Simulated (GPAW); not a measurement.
# Near-edge structure at the B K edge of FeB (Cmcm), part 3 of 4

How does the B K edge of FeB (Cmcm) move when the bonds are compressed or stretched?

GPAW 26.7.0; X-ray absorption from dipole matrix elements to empty bands, plane-wave PAW LDA.

So far. Step 4 (Spectrum with XCH, B atom 3): Main maxima below 24 eV (height): 2.7 eV (1.44), 7.1 eV (1.52), 10.7 eV (1.25) and 16.7 eV (0.80). A K edge sees empty p states on the absorber. Step 4 (Spectrum with XCH, B atom 3): The total-energy difference is 185.49 eV. The functional leaves an error in such absolute values: in the free atom LDA prices this hole 2.2 eV below PBE (computed apart), and PBE is itself good to a few eV.

### 6. Spectrum with XCH, B atom 3

Shorter bonds are expected to push antibonding states and scattering resonances up, and longer ones down; the cell is scaled to test that.

Changed against the first core-hole run: volume scale from 1 to 0.91.

xas.py reads:

```python
import numpy as np
from ase import Atoms
from ase.parallel import parprint, paropen
from gpaw import GPAW, PW, FermiDirac, Mixer, MixerDif, setup_paths
from gpaw.test import gen
setup_paths.insert(0, '.')
gen('B', name='fch1s', xcname='LDA', corehole=(1, 0, 1), write_xml=True)
from gpaw.mpi import world
world.barrier()

atoms = Atoms('Fe8B8',
    cell=[[1.40750092, -3.67454413, 2.83037931],
     [1.40750092, 3.67454413, 2.83037931],
     [-5.63000367, 0, 0]],
    scaled_positions=[[0.77076986, 0.47923014, 0.8125],
     [0.27076986, 0.97923014, 0.0625],
     [0.77076986, 0.47923014, 0.3125],
     [0.27076986, 0.97923014, 0.5625],
     [0.72923014, 0.02076986, 0.9375],
     [0.22923014, 0.52076986, 0.1875],
     [0.72923014, 0.02076986, 0.4375],
     [0.22923014, 0.52076986, 0.6875],
     [0.05839026, 0.19160974, 0.8125],
     [0.55839026, 0.69160974, 0.0625],
     [0.05839026, 0.19160974, 0.3125],
     [0.55839026, 0.69160974, 0.5625],
     [0.44160974, 0.30839026, 0.9375],
     [0.94160974, 0.80839026, 0.1875],
     [0.44160974, 0.30839026, 0.4375],
     [0.94160974, 0.80839026, 0.6875]],
    magmoms=[4.0, 4.0, 4.0, 4.0, 4.0, 4.0, 4.0, 4.0, 0.0, 0.0, 0.0, 0.0, 0.0, 0.0, 0.0, 0.0],
    pbc=True)
atoms.calc = calc = GPAW(legacy_gpaw=True, mode=PW(430, force_complex_dtype=True), xc='LDA', setups={8: 'fch1s'},
    kpts={'size': (4, 4, 4), 'gamma': True}, occupations=FermiDirac(0.1),
    charge=-1, mixer=MixerDif(0.05, 8, 50), maxiter=150,
    convergence={'density': 0.0001, 'eigenstates': 1e-6}, txt='scf.txt')
energy = atoms.get_potential_energy() + calc.get_reference_energy()
ef = calc.get_fermi_level()
out = dict(energy=energy, fermi=ef, forces=atoms.get_forces().tolist(), magmoms=atoms.get_magnetic_moments().tolist())
parprint(f'all-electron energy {energy:.4f} eV, Fermi level {ef:.4f} eV')
ev = np.array([[calc.get_eigenvalues(k, s) for k in range(len(calc.get_ibz_k_points()))] for s in range(calc.get_number_of_spins())])
out['homo'], out['lumo'], out['counts'] = ev[ev < ef].max(), ev[ev > ef].min(), sorted(set((ev < ef).sum((0, 2)).tolist()))
out['filled'] = (ev[:, 0] < ef).sum(1).tolist()

from ase.units import Ha
from gpaw.xas import dipole_matrix_elements
nb = int(calc.get_number_of_electrons() / 2) + 113
top, nb = nb, nb + 8 + nb // 12
nscf = calc.fixed_density(kpts={'size': (5, 5, 5), 'gamma': True}, nbands=nb,
    convergence={'bands': top, 'eigenstates': 5e-3}, maxiter=60, txt='nscf.txt')
cell = atoms.cell.array
ops = [cell.T @ U.T @ np.linalg.inv(cell.T) for U in nscf.wfs.kd.symmetry.op_scc]
E = np.arange(-6, 34, 0.1)
fwhm = np.interp(E, [4, 25], [0.9, 3.5])
Y, X, zero, highest = 0, 0, 1e9, 1e9
for spin in range(nscf.get_number_of_spins()):
    wfs = nscf.wfs
    mine = wfs.bd.get_slice()  # this rank's bands
    A = dipole_matrix_elements(wfs.setups[8])
    eps = np.zeros((wfs.kd.nibzkpts, nb))
    d = np.zeros((3, A.shape[1], wfs.kd.nibzkpts, nb), complex)
    for kpt in wfs.kpt_u:
        if kpt.s == spin and 8 in kpt.P_ani:
            eps[kpt.k, mine] = kpt.eps_n * Ha
            d[:, :, kpt.k, mine] = (kpt.weight * wfs.nspins / 2) ** 0.5 * np.inner(A, kpt.P_ani[8])
    world.sum(eps)
    world.sum(d)
    T = np.einsum('amkn,bmkn->abkn', d, d.conj()).real
    T = sum(np.einsum('ai,ijkn,bj->abkn', R, T, R) for R in ops) / len(ops)
    empty = eps > ef
    zero, highest = min(zero, eps[empty].min()), min(highest, eps[:, top - 1].min())
    lines = [(eps, T, empty)] if spin == 0 else lines + [(eps, T, empty)]
for eps, T, empty in lines:
    f = np.einsum('aakn->akn', T).reshape(3, -1)
    x = eps.ravel() - zero
    w = np.interp(x, E, fwhm) / 2.35482
    g = np.exp(-0.5 * ((E[:, None] - x) / w) ** 2) / (w * (2 * np.pi) ** 0.5)
    Y = Y + (f * empty.ravel()) @ g.T
    X = X + (f * ~empty.ravel()) @ g.T
out.update(E=E.round(2).tolist(), xas=Y.tolist(), xes=X.tolist(), zero=zero, valid=highest - zero, nk=len(eps), nb=nb)
for i in range(0, len(E), 10):
    parprint(f'{E[i]:7.2f}', *(f'{v:10.3e}' for v in Y[:, i]))
import json
with paropen('out.json', 'w') as f:
    json.dump(out, f)
```

Command:

```console
> OMP_NUM_THREADS=1 mpirun -n 4 gpaw python xas.py
```

Numbers of over 12 decimals in the logs are rounded to 6 here.

The program printed:

```text
Input parameters:
  charge: -1
  convergence: {density: 0.0001,
                eigenstates: 1e-06}
  kpts: {gamma: True,
         size: (4, 4, 4)}
  maxiter: 150
  mixer: {backend: pulay,
          beta: 0.05,
          method: difference,
          nmaxold: 8,
          weight: 50}
  mode: {ecut: 430.0,
         force_complex_dtype: True,
         name: pw}
  occupations: {fixmagmom: False,
[...]
2s:      -0.864526    -0.865247
2p:      -0.653666    -0.654690
*d:                   -0.075592
*f:                   -0.015154
-------------------------------
all-electron energy -281726.7149 eV, Fermi level 13.2939 eV
  -6.00  4.303e-59  5.627e-59  4.333e-59
  -5.00  1.161e-42  1.432e-42  1.174e-42
  -4.00  3.492e-29  4.049e-29  3.580e-29
  -3.00  1.200e-18  1.308e-18  1.264e-18
[...]
32.00  6.194e-04  6.371e-04  5.440e-04
  33.00  5.886e-04  5.844e-04  5.521e-04
[key lines of the parts left out:]
Converged after 26 iterations.
Dipole moment: (-0.290495, 0.746434, -0.545955) |e|*Ang
Free energy:   -167.357512
Fermi level: 13.29390
```

The job ended after 7.9 min (4 MPI ranks of Arm Neoverse V1, shared host; peak memory 0.85 GiB).

| E (eV) | first run | this run |
| --- | --- | --- |
| -2.0 | 0.00 | 0.00 |
| -1.0 | 0.00 | 0.00 |
| 0.0 | 0.38 | 0.37 |
| 1.0 | 1.04 | 0.95 |
| 2.0 | 1.35 | 1.21 |
| 3.0 | 1.41 | 1.41 |
| 4.0 | 1.17 | 1.27 |
| 5.0 | 0.79 | 0.95 |
| 6.0 | 0.86 | 0.74 |
| 7.0 | 1.51 | 0.97 |
| 8.0 | 1.17 | 1.42 |
| 9.0 | 1.18 | 1.09 |
| 10.0 | 1.22 | 1.15 |
| 11.0 | 1.24 | 1.18 |
| 12.0 | 1.02 | 1.16 |
| 13.0 | 0.93 | 0.99 |
| 14.0 | 0.88 | 0.90 |
| 15.0 | 0.77 | 0.86 |
| 16.0 | 0.78 | 0.80 |
| 17.0 | 0.79 | 0.77 |
| 18.0 | 0.70 | 0.78 |
| 19.0 | 0.62 | 0.75 |
| 20.0 | 0.56 | 0.66 |
| 21.0 | 0.47 | 0.59 |
| 22.0 | 0.37 | 0.53 |
| 23.0 | 0.32 | 0.44 |
| 24.0 | 0.33 | 0.36 |
| 25.0 | 0.37 | 0.34 |
| 26.0 | 0.41 | 0.36 |
| 27.0 | 0.46 | 0.39 |
| 28.0 | 0.52 | 0.43 |
| 29.0 | 0.57 | 0.47 |
| 30.0 | 0.58 | 0.53 |
| 31.0 | 0.55 | 0.57 |

This run also has another mesh (5×5×5 against 5×5×4), so the 15 % r.m.s. difference can't be laid on the changed setting alone. The highest intensity below 16 eV goes from 7.1 eV (1.52) to 7.9 eV (1.43).

The photon energy of the zero moves by -0.15 eV.

### 7. Reference energy of the supercell

The cell changes for the next run, so it gets a reference energy of its own.

The cell differs from the one that the last finished run ended in (a 4.847 → 4.900 Å, b 4.847 → 4.900 Å, c 5.630 → 5.691 Å).

scf.py reads:

```python
import numpy as np
from ase import Atoms
from ase.parallel import parprint, paropen
from gpaw import GPAW, PW, FermiDirac, Mixer, MixerDif, setup_paths
from gpaw.test import gen
setup_paths.insert(0, '.')
gen('B', name='nch1s', xcname='LDA', corehole=(1, 0, 0), write_xml=True)
from gpaw.mpi import world
world.barrier()

atoms = Atoms('Fe8B8',
    cell=[[1.42280104, -3.71448795, 2.86114672],
     [1.42280104, 3.71448795, 2.86114672],
     [-5.69120415, 0, 0]],
    scaled_positions=[[0.77076986, 0.47923014, 0.8125],
     [0.27076986, 0.97923014, 0.0625],
     [0.77076986, 0.47923014, 0.3125],
     [0.27076986, 0.97923014, 0.5625],
     [0.72923014, 0.02076986, 0.9375],
     [0.22923014, 0.52076986, 0.1875],
     [0.72923014, 0.02076986, 0.4375],
     [0.22923014, 0.52076986, 0.6875],
     [0.05839026, 0.19160974, 0.8125],
     [0.55839026, 0.69160974, 0.0625],
     [0.05839026, 0.19160974, 0.3125],
     [0.55839026, 0.69160974, 0.5625],
     [0.44160974, 0.30839026, 0.9375],
     [0.94160974, 0.80839026, 0.1875],
     [0.44160974, 0.30839026, 0.4375],
     [0.94160974, 0.80839026, 0.6875]],
    magmoms=[4.0, 4.0, 4.0, 4.0, 4.0, 4.0, 4.0, 4.0, 0.0, 0.0, 0.0, 0.0, 0.0, 0.0, 0.0, 0.0],
    pbc=True)
atoms.calc = calc = GPAW(legacy_gpaw=True, mode=PW(430, force_complex_dtype=True), xc='LDA', setups={8: 'nch1s'},
    kpts={'size': (4, 4, 4), 'gamma': True}, occupations=FermiDirac(0.1),
    charge=0, mixer=MixerDif(0.05, 8, 50), maxiter=150,
    convergence={'density': 0.0001, 'eigenstates': 1e-6}, txt='scf.txt')
energy = atoms.get_potential_energy() + calc.get_reference_energy()
ef = calc.get_fermi_level()
out = dict(energy=energy, fermi=ef, forces=atoms.get_forces().tolist(), magmoms=atoms.get_magnetic_moments().tolist())
parprint(f'all-electron energy {energy:.4f} eV, Fermi level {ef:.4f} eV')
ev = np.array([[calc.get_eigenvalues(k, s) for k in range(len(calc.get_ibz_k_points()))] for s in range(calc.get_number_of_spins())])
out['homo'], out['lumo'], out['counts'] = ev[ev < ef].max(), ev[ev > ef].min(), sorted(set((ev < ef).sum((0, 2)).tolist()))
out['filled'] = (ev[:, 0] < ef).sum(1).tolist()
import json
with paropen('out.json', 'w') as f:
    json.dump(out, f)
```

Command:

```console
> OMP_NUM_THREADS=1 mpirun -n 4 gpaw python scf.py
```

The program printed:

```text
Input parameters:
  convergence: {density: 0.0001,
                eigenstates: 1e-06}
  kpts: {gamma: True,
         size: (4, 4, 4)}
  maxiter: 150
  mixer: {backend: pulay,
          beta: 0.05,
          method: difference,
          nmaxold: 8,
          weight: 50}
  mode: {ecut: 430.0,
         force_complex_dtype: True,
         name: pw}
  occupations: {fixmagmom: False,
                name: fermi-dirac,
[...]
2s(2) :    -0.344821     1.005361
*s    :     0.655179
2p(1) :    -0.136481     0.982498
*p    :     0.863519
*d    :     0.000000
--------------------------------

Diagonalizing with gridspacing h=0.050

state   all-electron     PAW
-------------------------------
2s:      -0.344821    -0.345234
2p:      -0.136481    -0.136840
*d:                    0.041809
*f:                    0.072211
-------------------------------
all-electron energy -281912.2362 eV, Fermi level 12.6361 eV
[key lines of the parts left out:]
Converged after 33 iterations.
Dipole moment: (0.000023, -0.000153, 0.000062) |e|*Ang
Free energy:   -148.012598
Fermi level: 12.63613
```

Wall time 3.7 min (4 MPI ranks); peak memory 0.42 GiB.

Reference energy: -281912.236 eV with the cores included.

### 8. Spectrum with XCH, B atom 3

Shorter bonds are expected to push antibonding states and scattering resonances up, and longer ones down; the cell is scaled to test that.

Changed against the first core-hole run: volume scale from 1 to 0.94.

xas.py, as its differences from that of step 6:

```diff
@@ -11,5 +11,5 @@
 atoms = Atoms('Fe8B8',
-    cell=[[1.40750092, -3.67454413, 2.83037931],
-     [1.40750092, 3.67454413, 2.83037931],
-     [-5.63000367, 0, 0]],
+    cell=[[1.42280104, -3.71448795, 2.86114672],
+     [1.42280104, 3.71448795, 2.86114672],
+     [-5.69120415, 0, 0]],
     scaled_positions=[[0.77076986, 0.47923014, 0.8125],
@@ -46,3 +46,3 @@
 from gpaw.xas import dipole_matrix_elements
-nb = int(calc.get_number_of_electrons() / 2) + 113
+nb = int(calc.get_number_of_electrons() / 2) + 115
 top, nb = nb, nb + 8 + nb // 12
```

Command:

```console
> OMP_NUM_THREADS=1 mpirun -n 4 gpaw python xas.py
```

The program printed:

```text
Input parameters:
  charge: -1
  convergence: {density: 0.0001,
                eigenstates: 1e-06}
  kpts: {gamma: True,
         size: (4, 4, 4)}
  maxiter: 150
  mixer: {backend: pulay,
          beta: 0.05,
          method: difference,
          nmaxold: 8,
          weight: 50}
  mode: {ecut: 430.0,
         force_complex_dtype: True,
         name: pw}
  occupations: {fixmagmom: False,
[...]
2s:      -0.864526    -0.865247
2p:      -0.653666    -0.654690
*d:                   -0.075592
*f:                   -0.015154
-------------------------------
all-electron energy -281726.8489 eV, Fermi level 12.7769 eV
  -6.00  5.489e-59  5.088e-59  7.570e-59
  -5.00  1.505e-42  1.352e-42  1.985e-42
  -4.00  4.544e-29  3.998e-29  5.720e-29
  -3.00  1.542e-18  1.352e-18  1.855e-18
[...]
32.00  6.075e-04  6.080e-04  5.573e-04
  33.00  5.603e-04  5.457e-04  5.399e-04
[key lines of the parts left out:]
Converged after 26 iterations.
Dipole moment: (-0.280367, 0.756153, -0.542929) |e|*Ang
Free energy:   -167.492148
Fermi level: 12.77689
```

Run time: 8.1 min. Hardware: 4 MPI ranks; peak memory 0.86 GiB.

| E (eV) | first run | this run |
| --- | --- | --- |
| -2.0 | 0.00 | 0.00 |
| -1.0 | 0.00 | 0.00 |
| 0.0 | 0.38 | 0.38 |
| 1.0 | 1.04 | 0.98 |
| 2.0 | 1.35 | 1.26 |
| 3.0 | 1.41 | 1.42 |
| 4.0 | 1.17 | 1.25 |
| 5.0 | 0.79 | 0.88 |
| 6.0 | 0.86 | 0.74 |
| 7.0 | 1.51 | 1.18 |
| 8.0 | 1.17 | 1.36 |
| 9.0 | 1.18 | 1.09 |
| 10.0 | 1.22 | 1.18 |
| 11.0 | 1.24 | 1.20 |
| 12.0 | 1.02 | 1.13 |
| 13.0 | 0.93 | 0.95 |
| 14.0 | 0.88 | 0.89 |
| 15.0 | 0.77 | 0.84 |
| 16.0 | 0.78 | 0.78 |
| 17.0 | 0.79 | 0.77 |
| 18.0 | 0.70 | 0.78 |
| 19.0 | 0.62 | 0.70 |
| 20.0 | 0.56 | 0.62 |
| 21.0 | 0.47 | 0.56 |
| 22.0 | 0.37 | 0.48 |
| 23.0 | 0.32 | 0.38 |
| 24.0 | 0.33 | 0.33 |
| 25.0 | 0.37 | 0.34 |
| 26.0 | 0.41 | 0.37 |
| 27.0 | 0.46 | 0.41 |
| 28.0 | 0.52 | 0.45 |
| 29.0 | 0.57 | 0.51 |
| 30.0 | 0.58 | 0.56 |
| 31.0 | 0.55 | 0.58 |

This run also has another mesh (5×5×5 against 5×5×4), so the 10 % r.m.s. difference can't be laid on the changed setting alone. The highest intensity below 16 eV goes from 7.1 eV (1.52) to 7.6 eV (1.46).

The photon energy of the zero moves by -0.10 eV.

### 9. Supercell without a hole, the energy reference

The cell changes for the next run, so it gets a reference energy of its own.

The cell differs from the one that the last finished run ended in (a 4.900 → 4.951 Å, b 4.900 → 4.951 Å, c 5.691 → 5.751 Å).

scf.py, as its differences from that of step 7:

```diff
@@ -11,5 +11,5 @@
 atoms = Atoms('Fe8B8',
-    cell=[[1.42280104, -3.71448795, 2.86114672],
-     [1.42280104, 3.71448795, 2.86114672],
-     [-5.69120415, 0, 0]],
+    cell=[[1.43777899, -3.7535907, 2.89126627],
+     [1.43777899, 3.7535907, 2.89126627],
+     [-5.75111597, 0, 0]],
     scaled_positions=[[0.77076986, 0.47923014, 0.8125],
```

Command:

```console
> OMP_NUM_THREADS=1 mpirun -n 4 gpaw python scf.py
```

The program printed:

```text
Input parameters:
  convergence: {density: 0.0001,
                eigenstates: 1e-06}
  kpts: {gamma: True,
         size: (4, 4, 4)}
  maxiter: 150
  mixer: {backend: pulay,
          beta: 0.05,
          method: difference,
          nmaxold: 8,
          weight: 50}
  mode: {ecut: 430.0,
         force_complex_dtype: True,
         name: pw}
  occupations: {fixmagmom: False,
                name: fermi-dirac,
[...]
2s(2) :    -0.344821     1.005361
*s    :     0.655179
2p(1) :    -0.136481     0.982498
*p    :     0.863519
*d    :     0.000000
--------------------------------

Diagonalizing with gridspacing h=0.050

state   all-electron     PAW
-------------------------------
2s:      -0.344821    -0.345234
2p:      -0.136481    -0.136840
*d:                    0.041809
*f:                    0.072211
-------------------------------
all-electron energy -281912.1669 eV, Fermi level 12.1548 eV
[key lines of the parts left out:]
Converged after 27 iterations.
Dipole moment: (-0.000021, 0.000013, 0.000086) |e|*Ang
Free energy:   -147.944403
Fermi level: 12.15481
```

Run time: 3.2 min. Hardware: 4 MPI ranks; peak memory 0.43 GiB; 13 min of CPU time.

Reference energy: -281912.167 eV with the cores included.

(Part 3 of 4 ends here.)

[Banner, clock and machine lines of the logs are left out without a mark of their own.]

[Logs are printed without paths, hosts, clocks, repeated set-up lines and the standing remarks that a program may print on its own settings, such as how far it seeks lower states.]

[Hosts, paths, dates, database ids (printed as entryN), source tags and the programs' standing remarks are cut or masked in the printed files.]

[Lists of maxima count a maximum above −3 eV only where it reaches 4 % of the highest in the window and stands out from its surroundings by 2 % of it (1.5 % where it reaches 55 %); shoulders and weaker maxima are passed over, and of the rest the first, up to two pre-edge ones and the few strongest are named.]
